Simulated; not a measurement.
# Preparing VInO4 (Cmcm) as a host crystal, part 3 of 3

Aim: the runs on the perfect crystal VInO4 (Cmcm) that a defect calculation needs first.

Plane-wave PAW DFT, PBEsol; single point of the host's primitive cell on a dense mesh (the session's first sound run).

So far: The starting structure; Primitive cell on a dense mesh; Self-consistent run; Defect free supercell relaxed from its symmetric sites.

### Step 5. Defect free supercell relaxed from displaced atoms

This step: plane-wave PAW DFT, PBEsol; relaxation of the defect-free supercell from random displacements, a test of the host's stability.

pristine.rattled/input.yaml

```yaml
crystal:
  lattice:
    - [0.0, 8.547272806, 6.6422474963]
    - [5.7362480544, 0.0, 6.6422474963]
    - [5.7362480544, 8.547272806, 0.0]
  atoms:
    - { symbol: V, position: [0.3045627883, 0.9454372117, 0.0545627883] }
    - { symbol: V, position: [0.3045627883, 0.9454372117, 0.5545627883] }
    - { symbol: V, position: [0.8045627883, 0.4454372117, 0.0545627883] }
    - { symbol: V, position: [0.8045627883, 0.4454372117, 0.5545627883] }
    - { symbol: V, position: [0.1954372117, 0.5545627883, 0.4454372117] }
    - { symbol: V, position: [0.1954372117, 0.5545627883, 0.9454372117] }
    - { symbol: V, position: [0.6954372117, 0.0545627883, 0.4454372117] }
    - { symbol: V, position: [0.6954372117, 0.0545627883, 0.9454372117] }
    - { symbol: In, position: [0.25, 0.25, 0.25] }
    - { symbol: In, position: [0.25, 0.25, 0.75] }
    - { symbol: In, position: [0.75, 0.75, 0.25] }
    - { symbol: In, position: [0.75, 0.75, 0.75] }
    - { symbol: In, position: [0.0, 0.0, 0.0] }
    - { symbol: In, position: [0.0, 0.0, 0.5] }
    - { symbol: In, position: [0.5, 0.5, 0.0] }
    - { symbol: In, position: [0.5, 0.5, 0.5] }
    - { symbol: O, position: [0.1492690431, 0.3965455254, 0.1034544746] }
    - { symbol: O, position: [0.1492690431, 0.3965455254, 0.6034544746] }
    - { symbol: O, position: [0.6492690431, 0.8965455254, 0.1034544746] }
    - { symbol: O, position: [0.6492690431, 0.8965455254, 0.6034544746] }
    - { symbol: O, position: [0.1465455254, 0.8992690431, 0.1007309569] }
    - { symbol: O, position: [0.1465455254, 0.8992690431, 0.6007309569] }
    - { symbol: O, position: [0.6465455254, 0.3992690431, 0.1007309569] }
    - { symbol: O, position: [0.6465455254, 0.3992690431, 0.6007309569] }
    - { symbol: O, position: [0.3507309569, 0.1034544746, 0.3965455254] }
    - { symbol: O, position: [0.3507309569, 0.1034544746, 0.8965455254] }
    - { symbol: O, position: [0.8507309569, 0.6034544746, 0.3965455254] }
    - { symbol: O, position: [0.8507309569, 0.6034544746, 0.8965455254] }
    - { symbol: O, position: [0.3534544746, 0.6007309569, 0.3992690431] }
    - { symbol: O, position: [0.3534544746, 0.6007309569, 0.8992690431] }
    - { symbol: O, position: [0.8534544746, 0.1007309569, 0.3992690431] }
    - { symbol: O, position: [0.8534544746, 0.1007309569, 0.8992690431] }
    - { symbol: O, position: [0.0092167554, 0.7407832446, 0.0161199692] }
    - { symbol: O, position: [0.0092167554, 0.7407832446, 0.5161199692] }
    - { symbol: O, position: [0.5092167554, 0.2407832446, 0.0161199692] }
    - { symbol: O, position: [0.5092167554, 0.2407832446, 0.5161199692] }
    - { symbol: O, position: [0.4907832446, 0.7592167554, 0.4838800308] }
    - { symbol: O, position: [0.4907832446, 0.7592167554, 0.9838800308] }
    - { symbol: O, position: [0.9907832446, 0.2592167554, 0.4838800308] }
    - { symbol: O, position: [0.9907832446, 0.2592167554, 0.9838800308] }
    - { symbol: O, position: [0.2338800308, 0.0161199692, 0.2407832446] }
    - { symbol: O, position: [0.2338800308, 0.0161199692, 0.7407832446] }
    - { symbol: O, position: [0.7338800308, 0.5161199692, 0.2407832446] }
    - { symbol: O, position: [0.7338800308, 0.5161199692, 0.7407832446] }
    - { symbol: O, position: [0.2661199692, 0.4838800308, 0.2592167554] }
    - { symbol: O, position: [0.2661199692, 0.4838800308, 0.7592167554] }
    - { symbol: O, position: [0.7661199692, 0.9838800308, 0.2592167554] }
    - { symbol: O, position: [0.7661199692, 0.9838800308, 0.7592167554] }
basis:
  ecutwfc: 420
  xc_grid: 2
hamiltonian:
  xc: pbesol
kpoints:
  mp_grid: { grid: [1, 1, 1] }
scf:
  occupations: { method: fermi_dirac, width: 0.01 }
  max_iter: 80
output:
  forces: true
relax:
  f_tol: 0.01
  max_steps: 120
  random_displacement: { amplitude: 0.08, seed: 57 }
checkpoint:
  write: "../pristine.rattled.run"
  compress: false
  write_wavefunctions: false
  write_every: 100000
```

Started as:

```
$ dft run input.yaml --threads 4 --pin off --max-ram 7536MiB --backend cpu --events-out ev --progress --plain --runs-dir out
```

Numbers of over 12 decimals in the logs are rounded to 6 here.

The log of the run:

```text
[...]
Crystal: 48 atoms, lattice volume = 651.329 Å³
Basis set: ecut = 420 eV, 12709 PW (Γ), exchange–correlation on 150×120×144 points (8 copies of the dense FFT grid, shifted against one another)
Bands: 248, of which v1, the nominal top of the filled ones, is band 200 counted from 1 (199 counted from 0)
Symmetry: 1 space group operations
k-points: 1
[...]
SCF iter   1: F=—  HF=-85248.765455 eV  |F-HF|=—  |Δ(HF+E_count)|=         —  Δρ=1.60e-2  dr2=1.44e0  ethr=1.77e-3  ⟨swp⟩=6.0  Hψ=834  notcnv=0  defer=31
[...]
SCF iter  12: F=-85248.462844 eV  HF=-85248.462844 eV  |F-HF|=6.50e-9  |Δ(HF+E_count)|=   2.31e-8  Δρ=6.45e-6  dr2=3.34e-7  ethr=6.25e-10  ⟨swp⟩=2.0  Hψ=659  notcnv=0
SCF 1 converged in 12 iterations: F = -85248.462844 eV  dr2 = 3.34e-7
[...]
relax step   1: F+E_penalty+E_count = -85248.46284400 eV  Δ(F+E_penalty+E_count) = +0.000e0 eV  max|allowed force component| = 6.035e0 eV/Å  Δτ_max = 0.0000 Å  (12 SCF iters, dr2 threshold 2.50e-6 eV, accepted)
[...]
relax step   2: F+E_penalty+E_count = -85250.60280583 eV  Δ(F+E_penalty+E_count) = -2.140e0 eV  max|allowed force component| = 2.835e0 eV/Å  Δτ_max = 0.1032 Å  (9 SCF iters, dr2 threshold 1.00e-4 eV, accepted)
relax step   3: F+E_penalty+E_count = -85251.19682654 eV  Δ(F+E_penalty+E_count) = -5.940e-1 eV  max|allowed force component| = 1.019e-1 eV/Å  Δτ_max = 0.0841 Å  (8 SCF iters, dr2 threshold 1.00e-4 eV, accepted)
relax step   4: F+E_penalty+E_count = -85251.20137738 eV  Δ(F+E_penalty+E_count) = -4.551e-3 eV  max|allowed force component| = 4.889e-3 eV/Å  Δτ_max = 0.0194 Å  (9 SCF iters, dr2 threshold 6.49e-7 eV, accepted)
iter 1 solved again at ethr=1.92e-11 eV; its pass at ethr=3.10e-3 eV (dr2=7.67e-8 eV) is discarded
[...]
SCF iter   2: F=-85251.201377 eV  HF=-85251.201377 eV  |F-HF|=1.06e-8  |Δ(HF+E_count)|=   3.44e-5  Δρ=2.61e-6  dr2=6.05e-8  ethr=1.92e-11  ⟨swp⟩=3.0  Hψ=644  notcnv=0
SCF 5 converged in 2 iterations: F = -85251.201377 eV  dr2 = 6.05e-8
relax step   5: F+E_penalty+E_count = -85251.20137738 eV  Δ(F+E_penalty+E_count) = -2.619e-10 eV  max|allowed force component| = 4.864e-3 eV/Å  Δτ_max = 0.0000 Å  (2 SCF iters, accepted)
SCF converged after 2 iterations
Free energy (F): -85251.201377 eV
[...]
Internal energy: -85251.201377 eV  (E = F + TS)
E sigma→0 (E₀):  -85251.201377 eV
Fermi energy:    6.800386 eV
[...]
--- Forces (eV/Å), atoms counted from 1 ---
  atom   1  V     -0.00184551    -0.00281405    -0.00242042
  atom   2  V     -0.00002314     0.00037004     0.00253331
  atom   3  V      0.00019909     0.00210789     0.00105444
  atom   4  V      0.00140723    -0.00375807     0.00078990
  atom   5  V      0.00123915     0.00292821     0.00041307
  atom   6  V     -0.00089029     0.00133087    -0.00398067
  atom   7  V     -0.00172854    -0.00009609    -0.00111760
  atom   8  V      0.00274009     0.00486443    -0.00050384
  atom   9  In    -0.00142820    -0.00002922     0.00141689
  atom  10  In     0.00116736    -0.00096607     0.00037099
  atom  11  In    -0.00113411    -0.00262926     0.00189938
  atom  12  In     0.00093169    -0.00278331    -0.00004948
  atom  13  In     0.00004561     0.00001697     0.00031341
  atom  14  In     0.00126735     0.00057566     0.00060225
  atom  15  In    -0.00226395     0.00057629    -0.00009998
  atom  16  In     0.00179370    -0.00093348    -0.00121489
  atom  17  O     -0.00095320    -0.00055284     0.00125136
  atom  18  O      0.00057855     0.00000103    -0.00080204
  atom  19  O     -0.00063404    -0.00017354    -0.00045468
  atom  20  O      0.00006050    -0.00008102     0.00201346
  atom  21  O     -0.00173551     0.00215452     0.00177898
  atom  22  O     -0.00164189    -0.00031755     0.00072320
  atom  23  O      0.00000470     0.00032763    -0.00095303
  atom  24  O     -0.00026771     0.00333114     0.00391326
  atom  25  O      0.00116217     0.00088061    -0.00018795
  atom  26  O      0.00044554     0.00067160    -0.00154330
  atom  27  O     -0.00010946     0.00102182     0.00070240
  atom  28  O      0.00033608    -0.00027464     0.00107346
  atom  29  O     -0.00078173    -0.00125957     0.00250297
  atom  30  O      0.00045879     0.00032053    -0.00014592
  atom  31  O     -0.00003367     0.00125826    -0.00220163
  atom  32  O     -0.00072214    -0.00010004    -0.00338734
  atom  33  O      0.00069775     0.00073113     0.00293673
  atom  34  O     -0.00015768    -0.00040161    -0.00047547
  atom  35  O      0.00347551    -0.00121599    -0.00106405
  atom  36  O      0.00154700    -0.00046769    -0.00130787
  atom  37  O      0.00122518    -0.00010074     0.00016978
  atom  38  O     -0.00005423    -0.00014207    -0.00209234
  atom  39  O     -0.00263583    -0.00088317     0.00127444
  atom  40  O     -0.00093487     0.00045479    -0.00064979
  atom  41  O      0.00292276    -0.00003181     0.00035291
  atom  42  O     -0.00301908    -0.00036528     0.00064064
  atom  43  O      0.00022071    -0.00118534    -0.00112400
  atom  44  O      0.00054085    -0.00085483    -0.00063383
  atom  45  O     -0.00074477     0.00049935    -0.00069515
  atom  46  O      0.00075257     0.00155458    -0.00000563
  atom  47  O      0.00153699    -0.00131401    -0.00208976
  atom  48  O     -0.00289266    -0.00224738     0.00049357
  max |Σ_I F_I| component: 1.25e-4 eV/Å
--- Relaxed structure (5 steps of the walk, 5 accepted, 0 SCFs on fresh bases) ---
  F+E_penalty+E_count = -85251.20137738 eV   max|allowed force component| = 4.864e-3 eV/Å
  atoms:
    - { symbol: V, position: [0.305110, 0.946541, 0.054447] }
    - { symbol: V, position: [0.305037, 0.946410, 0.554542] }
    - { symbol: V, position: [0.805070, 0.446476, 0.054503] }
    - { symbol: V, position: [0.805025, 0.446350, 0.554617] }
    - { symbol: V, position: [0.195738, 0.555756, 0.445161] }
    - { symbol: V, position: [0.195741, 0.555839, 0.945119] }
    - { symbol: V, position: [0.695820, 0.055783, 0.445160] }
    - { symbol: V, position: [0.695795, 0.055871, 0.945116] }
    - { symbol: In, position: [0.250386, 0.251147, 0.249838] }
    - { symbol: In, position: [0.250432, 0.251118, 0.749803] }
    - { symbol: In, position: [0.750399, 0.751106, 0.249911] }
    - { symbol: In, position: [0.750470, 0.751086, 0.749851] }
    - { symbol: In, position: [0.000396, 0.001144, -0.000197] }
    - { symbol: In, position: [0.000447, 0.001084, 0.499817] }
    - { symbol: In, position: [0.500347, 0.501212, -0.000164] }
    - { symbol: In, position: [0.500488, 0.501053, 0.499814] }
    - { symbol: O, position: [0.149981, 0.397845, 0.103177] }
    - { symbol: O, position: [0.149994, 0.397705, 0.603139] }
    - { symbol: O, position: [0.650078, 0.897884, 0.103171] }
    - { symbol: O, position: [0.650065, 0.897757, 0.603175] }
    - { symbol: O, position: [0.147060, 0.900831, 0.100212] }
    - { symbol: O, position: [0.146988, 0.900644, 0.600380] }
    - { symbol: O, position: [0.647017, 0.400797, 0.100255] }
    - { symbol: O, position: [0.646982, 0.400579, 0.600411] }
    - { symbol: O, position: [0.350805, 0.104387, 0.396479] }
    - { symbol: O, position: [0.350899, 0.104562, 0.896427] }
    - { symbol: O, position: [0.850755, 0.604362, 0.396593] }
    - { symbol: O, position: [0.850878, 0.604487, 0.896486] }
    - { symbol: O, position: [0.353739, 0.601452, 0.399487] }
    - { symbol: O, position: [0.353742, 0.601646, 0.899347] }
    - { symbol: O, position: [0.853813, 0.101637, 0.399354] }
    - { symbol: O, position: [0.853790, 0.101744, 0.899306] }
    - { symbol: O, position: [0.009547, 0.741941, 0.016049] }
    - { symbol: O, position: [0.009610, 0.741934, 0.516046] }
    - { symbol: O, position: [0.509613, 0.241981, 0.016010] }
    - { symbol: O, position: [0.509651, 0.241905, 0.515998] }
    - { symbol: O, position: [0.491210, 0.760263, 0.483637] }
    - { symbol: O, position: [0.491253, 0.760376, 0.983570] }
    - { symbol: O, position: [0.991215, 0.260248, 0.483711] }
    - { symbol: O, position: [0.991221, 0.260340, 0.983597] }
    - { symbol: O, position: [0.234247, 0.017326, 0.240632] }
    - { symbol: O, position: [0.234176, 0.017356, 0.740662] }
    - { symbol: O, position: [0.734240, 0.517324, 0.240655] }
    - { symbol: O, position: [0.734203, 0.517307, 0.740699] }
    - { symbol: O, position: [0.266599, 0.484950, 0.258980] }
    - { symbol: O, position: [0.266621, 0.484921, 0.758977] }
    - { symbol: O, position: [0.766748, 0.984846, 0.259011] }
    - { symbol: O, position: [0.766665, 0.984896, 0.759029] }
```

It took 16 s on 4 threads of Intel Xeon Platinum 8488C (Sapphire Rapids), shared host; peak memory 0.95 GiB.

Step by step:

| step | energy less that of the first step (eV) | largest force component (eV/Å) |
| --- | --- | --- |
| 1 | 0.0000 | 6.0348 |
| 2 | -2.1400 | 2.8348 |
| 3 | -2.7340 | 0.1019 |
| 4 | -2.7385 | 0.0049 |
| 5 | -2.7385 | 0.0049 |

The relaxation ends 57 meV an atom lower than the displaced start, with a largest force component of 0.0049 eV/Å.

### Step 6. What came out

* supercell relaxed in its symmetry less the displaced and relaxed one: 0.000 eV
* energy an atom at the zone centre alone less that on the dense mesh: -0.001 eV

**Reading.** Step 5: The energy fell by 2.739 eV from the randomly displaced start; the atoms end within 0.005 Å of the sites as typed, once the mean shift is taken out. The displaced cell ends within 0.01 eV of the symmetric one relaxed in its symmetry, so no lower structure shows in this supercell. All at zero temperature.

[Logs are printed without paths, hosts, clocks, repeated set-up lines and the standing remarks that a program may print on its own settings, such as how far it seeks lower states.]

[Hosts, paths, dates, database ids (printed as entryN), source tags and the programs' standing remarks are cut or masked in the printed files.]

[Runs of the host that timed out are not shown.]

[For some hosts the program warned that the k-mesh of the response run may be too coarse for force constants and the static dielectric constant; such warnings are not always shown.]
